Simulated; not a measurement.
# Collinear magnetic orders of MnCu2SnSe4, part 2 of 2

Does MnCu2SnSe4 prefer parallel or opposed moments?

Plane-wave spin-polarised DFT; first run at LDA with U = 6 eV on Cu d and U = 4 eV on Mn d; each input names its own settings.

So far. Step 2 (Start 1: ferro +++): The run ends ferromagnetic, with moments up to 4.31 μB; some typed moments fell under 0.15 μB. Step 3 (Start 2: ferri +−−): The run ends ferromagnetic, with moments up to 4.31 μB; some typed moments fell under 0.15 μB.

### Step 4. Start 3: antiferro q=(0,1/2,0) +−−++−

Level of this step: LDA with U = 4 eV on Mn d and U = 6 eV on Cu d; plane-wave spin-polarised DFT, collinear, default PAW files, self-consistent single point.

Wavevectors q are in fractions of the reciprocal vectors of the first cell as typed.

To compare like with like, the orbital state of the lowest run so far is carried over.

The cell is doubled to 16 atoms to hold this order.

Input file input.yaml:

```yaml
crystal:
  lattice:
    - [-2.89735, 2.89735, 5.74141]
    - [5.7947, -5.7947, 11.48282]
    - [2.89735, 2.89735, -5.74141]
  atoms:
    - { symbol: Mn, position: [0.0, 0.0, 0.0], spin: 4.5 }
    - { symbol: Mn, position: [0.0, 0.5, 0.0], spin: -4.5 }
    - { symbol: Cu, position: [0.25, 0.375, 0.5], spin: -1.0 }
    - { symbol: Cu, position: [0.25, 0.875, 0.5], spin: 1.0 }
    - { symbol: Cu, position: [0.75, 0.125, 0.5], spin: 1.0 }
    - { symbol: Cu, position: [0.75, 0.625, 0.5], spin: -1.0 }
    - { symbol: Sn, position: [0.5, 0.25, 0.0] }
    - { symbol: Sn, position: [0.5, 0.75, 0.0] }
    - { symbol: Se, position: [0.377868, 0.4470655, 0.0] }
    - { symbol: Se, position: [0.377868, 0.9470655, 0.0] }
    - { symbol: Se, position: [0.622132, 0.311066, 0.516263] }
    - { symbol: Se, position: [0.622132, 0.811066, 0.516263] }
    - { symbol: Se, position: [0.105869, 0.0529345, 0.483737] }
    - { symbol: Se, position: [0.105869, 0.5529345, 0.483737] }
    - { symbol: Se, position: [0.894131, 0.188934, 0.0] }
    - { symbol: Se, position: [0.894131, 0.688934, 0.0] }
magnetization:
  spin_polarized: true
kpoints:
  mp_grid: { grid: [6, 3, 6] }
hamiltonian:
  xc: lda
  hubbard:
    occupation_matrices:
      a0_more:
        matrix:
          - [0.9921, 0.0, 0.0, 0.0, 0.0]
          - [0.0, 0.9902, 0.0, 0.0, 0.0]
          - [0.0, 0.0, 0.9902, 0.0, 0.0]
          - [0.0, 0.0, 0.0, 0.9971, 0.0]
          - [0.0, 0.0, 0.0, 0.0, 0.9924]
      a0_less:
        matrix:
          - [0.023, 0.0, 0.0, 0.0, 0.0]
          - [0.0, 0.1, 0.0, 0.0, 0.0]
          - [0.0, 0.0, 0.1, 0.0, 0.0]
          - [0.0, 0.0, 0.0, 0.0357, 0.0]
          - [0.0, 0.0, 0.0, 0.0, 0.0901]
      a1_more:
        matrix:
          - [0.9939, 0.0, 0.0, 0.0, 0.0]
          - [0.0, 0.9898, 0.0, 0.0, 0.0]
          - [0.0, 0.0, 0.9898, 0.0, 0.0]
          - [0.0, 0.0, 0.0, 0.9902, -0.0042]
          - [0.0, 0.0, 0.0, -0.0042, 0.9863]
      a1_less:
        matrix:
          - [0.9935, 0.0, 0.0, 0.0, 0.0]
          - [0.0, 0.989, 0.0, 0.0, 0.0]
          - [0.0, 0.0, 0.989, 0.0, 0.0]
          - [0.0, 0.0, 0.0, 0.99, -0.0038]
          - [0.0, 0.0, 0.0, -0.0038, 0.9848]
      a2_more:
        matrix:
          - [0.9939, 0.0, 0.0, 0.0, 0.0]
          - [0.0, 0.9898, 0.0, 0.0, 0.0]
          - [0.0, 0.0, 0.9898, 0.0, 0.0]
          - [0.0, 0.0, 0.0, 0.9902, 0.0042]
          - [0.0, 0.0, 0.0, 0.0042, 0.9863]
      a2_less:
        matrix:
          - [0.9935, 0.0, 0.0, 0.0, 0.0]
          - [0.0, 0.989, 0.0, 0.0, 0.0]
          - [0.0, 0.0, 0.989, 0.0, 0.0]
          - [0.0, 0.0, 0.0, 0.99, 0.0038]
          - [0.0, 0.0, 0.0, 0.0038, 0.9848]
    sites:
      - { site: 0, l: d, u_eff: 4.0, starting_ns: [{ spin: up, occupation_matrix: a0_more }, { spin: down, occupation_matrix: a0_less }] }
      - { site: 1, l: d, u_eff: 4.0, starting_ns: [{ spin: up, occupation_matrix: a0_less }, { spin: down, occupation_matrix: a0_more }] }
      - { site: 2, l: d, u_eff: 6.0, starting_ns: [{ spin: up, occupation_matrix: a1_less }, { spin: down, occupation_matrix: a1_more }] }
      - { site: 3, l: d, u_eff: 6.0, starting_ns: [{ spin: up, occupation_matrix: a1_more }, { spin: down, occupation_matrix: a1_less }] }
      - { site: 4, l: d, u_eff: 6.0, starting_ns: [{ spin: up, occupation_matrix: a2_more }, { spin: down, occupation_matrix: a2_less }] }
      - { site: 5, l: d, u_eff: 6.0, starting_ns: [{ spin: up, occupation_matrix: a2_less }, { spin: down, occupation_matrix: a2_more }] }
    projectors: ortho-atomic
scf:
  occupations: { method: fermi_dirac, width: 0.1 }
  lower_state_search: "off"
checkpoint:
  write: ground.run
  compress: false
  write_wavefunctions: false
  write_every: 100000
```

Launch:

```sh
dft run input.yaml --threads 4 --pin off --max-ram 8192MiB --backend cpu --events-out ev --progress --plain --runs-dir out
```

Numbers of over 12 decimals in the logs are rounded to 6 here.

The program printed:

```text
[...]
Crystal: 16 atoms, lattice volume = 385.576 Å³
Basis set: ecut = 420 eV, 7541 PW (Γ)
Bands: 165, of which v1, the nominal top of the filled ones, is band 131 counted from 1 (130 counted from 0)
Symmetry: 2 space group operations
[...]
k-points: 34 of 108 (time reversal used)
[...]
Starting moments: Σ|m| = 13 μB on 6 of 16 sites
[...]
Free energy (F): -88729.694873 eV
[...]
Internal energy: -88729.679045 eV  (E = F + TS)
E sigma→0 (E₀):  -88729.686959 eV
Entropy (-TS):   -0.015828 eV (-0.989 meV/atom)
Fermi energy:    7.797548 eV
[...]
--- Specified on-site occupations, and those of the state reported ---
  electrons in the specified blocks: 50.2068 specified, 50.2139 found
[...]
and 4 further, of a largest change up to 0.0010
Occupation matrices written to <dir>
[key lines of the parts left out:]
SCF converged after 14 iterations
Magnetization: 0.0000 μB (131.0000 up, 131.0000 down)
```

The job ended after 2.2 min (4 threads of Arm Neoverse V2, shared host; peak memory 3.6 GiB).

Site moment by atom:

```
atom  site moment (μB)
 Mn1              4.31
 Mn2             -4.31
 Cu3             -0.01
 Cu4              0.01
 Cu5              0.01
 Cu6             -0.01
 Sn7              0.00
 Sn8              0.00
 Se9              0.01
Se10             -0.01
Se11              0.00
Se12              0.00
Se13             -0.01
Se14              0.01
Se15              0.00
Se16              0.00
```

The run ends antiferromagnetic, with moments up to 4.31 μB; some typed moments fell under 0.15 μB, 0.937 meV an atom below the first run in free energy.

### Step 5. Start 4: antiferro q=(0,1/2,0) +−+−+−

The density is converged from the given moments; the state reached depends on that start.

The shells start from the occupation matrices of the lowest run so far, in the hope that the orders share one orbital state.

The cell is doubled to 16 atoms to hold this order.

Input file input.yaml:

```yaml
crystal:
  lattice:
    - [-2.89735, 2.89735, 5.74141]
    - [5.7947, -5.7947, 11.48282]
    - [2.89735, 2.89735, -5.74141]
  atoms:
    - { symbol: Mn, position: [0.0, 0.0, 0.0], spin: 4.5 }
    - { symbol: Mn, position: [0.0, 0.5, 0.0], spin: -4.5 }
    - { symbol: Cu, position: [0.25, 0.375, 0.5], spin: 1.0 }
    - { symbol: Cu, position: [0.25, 0.875, 0.5], spin: -1.0 }
    - { symbol: Cu, position: [0.75, 0.125, 0.5], spin: 1.0 }
    - { symbol: Cu, position: [0.75, 0.625, 0.5], spin: -1.0 }
    - { symbol: Sn, position: [0.5, 0.25, 0.0] }
    - { symbol: Sn, position: [0.5, 0.75, 0.0] }
    - { symbol: Se, position: [0.377868, 0.4470655, 0.0] }
    - { symbol: Se, position: [0.377868, 0.9470655, 0.0] }
    - { symbol: Se, position: [0.622132, 0.311066, 0.516263] }
    - { symbol: Se, position: [0.622132, 0.811066, 0.516263] }
    - { symbol: Se, position: [0.105869, 0.0529345, 0.483737] }
    - { symbol: Se, position: [0.105869, 0.5529345, 0.483737] }
    - { symbol: Se, position: [0.894131, 0.188934, 0.0] }
    - { symbol: Se, position: [0.894131, 0.688934, 0.0] }
magnetization:
  spin_polarized: true
kpoints:
  mp_grid: { grid: [6, 3, 6] }
hamiltonian:
  xc: lda
  hubbard:
    occupation_matrices:
      a0_more:
        matrix:
          - [0.9917, 0.0, 0.0, 0.0, 0.0]
          - [0.0, 0.99, 0.0, 0.0, 0.0]
          - [0.0, 0.0, 0.9899, 0.0, -0.0001]
          - [0.0, 0.0, 0.0, 0.997, 0.0]
          - [0.0, 0.0, -0.0001, 0.0, 0.9922]
      a0_less:
        matrix:
          - [0.0236, -0.0001, 0.0, -0.0002, 0.0]
          - [-0.0001, 0.1017, 0.0, 0.0, 0.0]
          - [0.0, 0.0, 0.1017, 0.0, 0.0001]
          - [-0.0002, 0.0, 0.0, 0.0361, 0.0]
          - [0.0, 0.0, 0.0001, 0.0, 0.0902]
      a1_more:
        matrix:
          - [0.9938, 0.0001, -0.0002, -0.0001, 0.0001]
          - [0.0001, 0.9898, 0.0001, 0.0, -0.0002]
          - [-0.0002, 0.0001, 0.9893, 0.0, 0.0004]
          - [-0.0001, 0.0, 0.0, 0.99, -0.0042]
          - [0.0001, -0.0002, 0.0004, -0.0042, 0.9857]
      a1_less:
        matrix:
          - [0.9936, -0.0001, 0.0002, 0.0001, -0.0001]
          - [-0.0001, 0.989, -0.0001, 0.0, 0.0002]
          - [0.0002, -0.0001, 0.9896, 0.0, -0.0005]
          - [0.0001, 0.0, 0.0, 0.9901, -0.0038]
          - [-0.0001, 0.0002, -0.0005, -0.0038, 0.9854]
      a2_more:
        matrix:
          - [0.9938, 0.0001, 0.0002, -0.0001, -0.0001]
          - [0.0001, 0.9898, -0.0001, 0.0, 0.0002]
          - [0.0002, -0.0001, 0.9893, 0.0, 0.0004]
          - [-0.0001, 0.0, 0.0, 0.99, 0.0042]
          - [-0.0001, 0.0002, 0.0004, 0.0042, 0.9857]
      a2_less:
        matrix:
          - [0.9936, -0.0001, -0.0002, 0.0001, 0.0001]
          - [-0.0001, 0.989, 0.0001, 0.0, -0.0002]
          - [-0.0002, 0.0001, 0.9896, 0.0, -0.0005]
          - [0.0001, 0.0, 0.0, 0.9901, 0.0038]
          - [0.0001, -0.0002, -0.0005, 0.0038, 0.9854]
    sites:
      - { site: 0, l: d, u_eff: 4.0, starting_ns: [{ spin: up, occupation_matrix: a0_more }, { spin: down, occupation_matrix: a0_less }] }
      - { site: 1, l: d, u_eff: 4.0, starting_ns: [{ spin: up, occupation_matrix: a0_less }, { spin: down, occupation_matrix: a0_more }] }
      - { site: 2, l: d, u_eff: 6.0, starting_ns: [{ spin: up, occupation_matrix: a1_more }, { spin: down, occupation_matrix: a1_less }] }
      - { site: 3, l: d, u_eff: 6.0, starting_ns: [{ spin: up, occupation_matrix: a1_less }, { spin: down, occupation_matrix: a1_more }] }
      - { site: 4, l: d, u_eff: 6.0, starting_ns: [{ spin: up, occupation_matrix: a2_more }, { spin: down, occupation_matrix: a2_less }] }
      - { site: 5, l: d, u_eff: 6.0, starting_ns: [{ spin: up, occupation_matrix: a2_less }, { spin: down, occupation_matrix: a2_more }] }
    projectors: ortho-atomic
scf:
  occupations: { method: fermi_dirac, width: 0.1 }
  lower_state_search: "off"
checkpoint:
  write: ground.run
  compress: false
  write_wavefunctions: false
  write_every: 100000
```

The program printed:

```text
[...]
Crystal: 16 atoms, lattice volume = 385.576 Å³
Basis set: ecut = 420 eV, 7541 PW (Γ)
Bands: 165, of which v1, the nominal top of the filled ones, is band 131 counted from 1 (130 counted from 0)
Symmetry: 1 space group operations
[...]
k-points: 56 of 108 (time reversal used)
[...]
Starting moments: Σ|m| = 13 μB on 6 of 16 sites
[...]
Free energy (F): -88729.694873 eV
[...]
Internal energy: -88729.679045 eV  (E = F + TS)
E sigma→0 (E₀):  -88729.686959 eV
Entropy (-TS):   -0.015828 eV (-0.989 meV/atom)
Fermi energy:    7.797557 eV
[...]
--- Specified on-site occupations, and those of the state reported ---
  electrons in the specified blocks: 50.2134 specified, 50.2139 found
[...]
and 4 further, of a largest change up to 0.0001
Occupation matrices written to <dir>
[key lines of the parts left out:]
SCF converged after 15 iterations
Magnetization: 0.0000 μB (131.0000 up, 131.0000 down)
```

Wall time 3.8 min (4 threads); peak memory 5 GiB; 15 min of CPU time.

The run ends antiferromagnetic, with moments up to 4.31 μB; some typed moments fell under 0.15 μB, 0.937 meV an atom below the first run in free energy.

### Step 6. Order 5, typed as ferro +++

An open shell under U can end in several orbital states, so this order is run again from the occupation matrices of the lowest run so far.

Input file input.yaml:

```yaml
crystal:
  lattice:
    - [-2.89735, 2.89735, 5.74141]
    - [2.89735, -2.89735, 5.74141]
    - [2.89735, 2.89735, -5.74141]
  atoms:
    - { symbol: Mn, position: [0.0, 0.0, 0.0], spin: 4.5 }
    - { symbol: Cu, position: [0.25, 0.75, 0.5], spin: 1.0 }
    - { symbol: Cu, position: [0.75, 0.25, 0.5], spin: 1.0 }
    - { symbol: Sn, position: [0.5, 0.5, 0.0] }
    - { symbol: Se, position: [0.377868, 0.894131, 0.0] }
    - { symbol: Se, position: [0.622132, 0.622132, 0.516263] }
    - { symbol: Se, position: [0.105869, 0.105869, 0.483737] }
    - { symbol: Se, position: [0.894131, 0.377868, 0.0] }
magnetization:
  spin_polarized: true
kpoints:
  mp_grid: { grid: [6, 6, 6] }
hamiltonian:
  xc: lda
  hubbard:
    occupation_matrices:
      a0_more:
        matrix:
          - [0.9917, 0.0, 0.0, 0.0, 0.0]
          - [0.0, 0.99, 0.0, 0.0, 0.0]
          - [0.0, 0.0, 0.9899, 0.0, -0.0001]
          - [0.0, 0.0, 0.0, 0.997, 0.0]
          - [0.0, 0.0, -0.0001, 0.0, 0.9922]
      a0_less:
        matrix:
          - [0.0236, -0.0001, 0.0, -0.0002, 0.0]
          - [-0.0001, 0.1017, 0.0, 0.0, 0.0]
          - [0.0, 0.0, 0.1017, 0.0, 0.0001]
          - [-0.0002, 0.0, 0.0, 0.0361, 0.0]
          - [0.0, 0.0, 0.0001, 0.0, 0.0902]
      a1_more:
        matrix:
          - [0.9938, 0.0001, -0.0002, -0.0001, 0.0001]
          - [0.0001, 0.9898, 0.0001, 0.0, -0.0002]
          - [-0.0002, 0.0001, 0.9893, 0.0, 0.0004]
          - [-0.0001, 0.0, 0.0, 0.99, -0.0042]
          - [0.0001, -0.0002, 0.0004, -0.0042, 0.9857]
      a1_less:
        matrix:
          - [0.9936, -0.0001, 0.0002, 0.0001, -0.0001]
          - [-0.0001, 0.989, -0.0001, 0.0, 0.0002]
          - [0.0002, -0.0001, 0.9896, 0.0, -0.0005]
          - [0.0001, 0.0, 0.0, 0.9901, -0.0038]
          - [-0.0001, 0.0002, -0.0005, -0.0038, 0.9854]
      a2_more:
        matrix:
          - [0.9938, 0.0001, 0.0002, -0.0001, -0.0001]
          - [0.0001, 0.9898, -0.0001, 0.0, 0.0002]
          - [0.0002, -0.0001, 0.9893, 0.0, 0.0004]
          - [-0.0001, 0.0, 0.0, 0.99, 0.0042]
          - [-0.0001, 0.0002, 0.0004, 0.0042, 0.9857]
      a2_less:
        matrix:
          - [0.9936, -0.0001, -0.0002, 0.0001, 0.0001]
          - [-0.0001, 0.989, 0.0001, 0.0, -0.0002]
          - [-0.0002, 0.0001, 0.9896, 0.0, -0.0005]
          - [0.0001, 0.0, 0.0, 0.9901, 0.0038]
          - [0.0001, -0.0002, -0.0005, 0.0038, 0.9854]
    sites:
      - { site: 0, l: d, u_eff: 4.0, starting_ns: [{ spin: up, occupation_matrix: a0_more }, { spin: down, occupation_matrix: a0_less }] }
      - { site: 1, l: d, u_eff: 6.0, starting_ns: [{ spin: up, occupation_matrix: a1_more }, { spin: down, occupation_matrix: a1_less }] }
      - { site: 2, l: d, u_eff: 6.0, starting_ns: [{ spin: up, occupation_matrix: a2_more }, { spin: down, occupation_matrix: a2_less }] }
    projectors: ortho-atomic
scf:
  occupations: { method: fermi_dirac, width: 0.1 }
  lower_state_search: "off"
checkpoint:
  write: ground.run
  compress: false
  write_wavefunctions: false
  write_every: 100000
```

The program printed:

```text
[...]
Free energy (F): -44364.839941 eV
[...]
Internal energy: -44364.827767 eV  (E = F + TS)
E sigma→0 (E₀):  -44364.833854 eV
Entropy (-TS):   -0.012174 eV (-1.522 meV/atom)
Fermi energy:    7.860319 eV
[...]
--- Specified on-site occupations, and those of the state reported ---
  electrons in the specified blocks: 25.1067 specified, 25.1032 found
[...]
Occupation matrices written to <dir>
[key lines of the parts left out:]
SCF converged after 15 iterations
Magnetization: 4.9731 μB (67.9865 up, 63.0135 down)
```

Elapsed: 90 s, on 4 threads; peak memory 1.9 GiB.

The run ends ferromagnetic, with moments up to 4.31 μB; some typed moments fell under 0.15 μB.

It ends on the same state as the earlier run of this order.

### Step 7. Order 6, typed as ferri +−−

The same order again, its shells started from the orbital state of the lowest run.

input.yaml, as its differences from that of step 6:

```diff
@@ -7,4 +7,4 @@
     - { symbol: Mn, position: [0.0, 0.0, 0.0], spin: 4.5 }
-    - { symbol: Cu, position: [0.25, 0.75, 0.5], spin: 1.0 }
-    - { symbol: Cu, position: [0.75, 0.25, 0.5], spin: 1.0 }
+    - { symbol: Cu, position: [0.25, 0.75, 0.5], spin: -1.0 }
+    - { symbol: Cu, position: [0.75, 0.25, 0.5], spin: -1.0 }
     - { symbol: Sn, position: [0.5, 0.5, 0.0] }
@@ -66,4 +66,4 @@
       - { site: 0, l: d, u_eff: 4.0, starting_ns: [{ spin: up, occupation_matrix: a0_more }, { spin: down, occupation_matrix: a0_less }] }
-      - { site: 1, l: d, u_eff: 6.0, starting_ns: [{ spin: up, occupation_matrix: a1_more }, { spin: down, occupation_matrix: a1_less }] }
-      - { site: 2, l: d, u_eff: 6.0, starting_ns: [{ spin: up, occupation_matrix: a2_more }, { spin: down, occupation_matrix: a2_less }] }
+      - { site: 1, l: d, u_eff: 6.0, starting_ns: [{ spin: up, occupation_matrix: a1_less }, { spin: down, occupation_matrix: a1_more }] }
+      - { site: 2, l: d, u_eff: 6.0, starting_ns: [{ spin: up, occupation_matrix: a2_less }, { spin: down, occupation_matrix: a2_more }] }
     projectors: ortho-atomic
```

The program printed:

```text
[...]
Crystal: 8 atoms, lattice volume = 192.788 Å³
Basis set: ecut = 420 eV, 3779 PW (Γ)
Bands: 83, of which v1, the nominal top of the filled ones, is band 66 counted from 1 (65 counted from 0)
Symmetry: 2 space group operations
k-points: 68 of 216 (time reversal used)
[...]
Starting moments: Σ|m| = 6.5 μB on 3 of 8 sites
[...]
Free energy (F): -44364.839941 eV
[...]
Internal energy: -44364.827766 eV  (E = F + TS)
E sigma→0 (E₀):  -44364.833854 eV
Entropy (-TS):   -0.012174 eV (-1.522 meV/atom)
Fermi energy:    7.860336 eV
[...]
--- Specified on-site occupations, and those of the state reported ---
  electrons in the specified blocks: 25.1067 specified, 25.1032 found
[...]
Occupation matrices written to <dir>
[key lines of the parts left out:]
SCF converged after 15 iterations
Magnetization: 4.9731 μB (67.9865 up, 63.0135 down)
```

Wall time 93 s (4 threads); peak memory 1.9 GiB; 6 min of CPU time.

The run ends ferromagnetic, with moments up to 4.31 μB; some typed moments fell under 0.15 μB.

It ends on the same state as the earlier run of this order.

### Step 8. Energies of the orders

Lowest of the starts tried; no proof of the ground state; magnetic atoms are those with over 0.25 μB in the lowest state with moments; «order kept» is no where a typed moment turned over or fell under 0.15 μB. Ranking, by row:

```
                 typed order        final state  order kept  energy over the lowest (meV an atom)  energy (meV a magnetic atom)  largest moment (μB)  net moment (μB a cell)  atoms
antiferro q=(0,1/2,0) +--++-  antiferromagnetic          no                                     0                             0                4.308                       0     16
antiferro q=(0,1/2,0) +-+-+-  antiferromagnetic          no                                     0                             0                4.308                       0     16
                   ferro +++      ferromagnetic          no                                 0.937                         7.496                4.315                   4.973      8
                   ferri +--      ferromagnetic          no                                 0.937                         7.496                4.315                   4.973      8
```

### Step 9. Results

* lowest state found: antiferromagnetic (typed antiferro q=(0,1/2,0) +−−++−)
* largest site moment in that state: 4.31 μB
* net moment a cell in that state: 0 μB
* next state: ferromagnetic, 7.50 meV a magnetic atom higher

Of the runs that finished, the antiferromagnetic state from the start «antiferro q=(0,1/2,0) +−−++−» lies lowest, with moments up to 4.31 μB, 7.5 meV a magnetic atom below the next, a ferromagnetic state. These are free energies at a smearing of 0.1 eV; extrapolated to zero width the step to the next state is 9.63 meV a magnetic atom.

What this leaves open: Only free energies at a smearing of 0.1 eV are compared; with states at the Fermi level the differences shift at zero width. Only 2 distinct end states were reached, which is no proof of the ground state: further patterns and wavevectors are not in the ranking. The cell is a computed entry of a database, at its computed volume; whether it is the phase that this substance takes at low temperature was not checked, so the results belong to this structure alone. The program's own search for lower states was off in the run that this rests on.

[Logs and program files are shortened in this print: banners, set-up blocks, solver, clock and traceback lines can be left out without a mark of their own.]

[Logs are printed without paths, hosts, clocks, repeated set-up lines and the standing remarks that a program may print on its own settings, such as how far it seeks lower states.]

[Hosts, paths, dates, database ids (printed as entryN), source tags and the programs' standing remarks are cut or masked in the printed files.]

[Where a cell is said to come from a database of computed structures, the database is the Materials Project.]
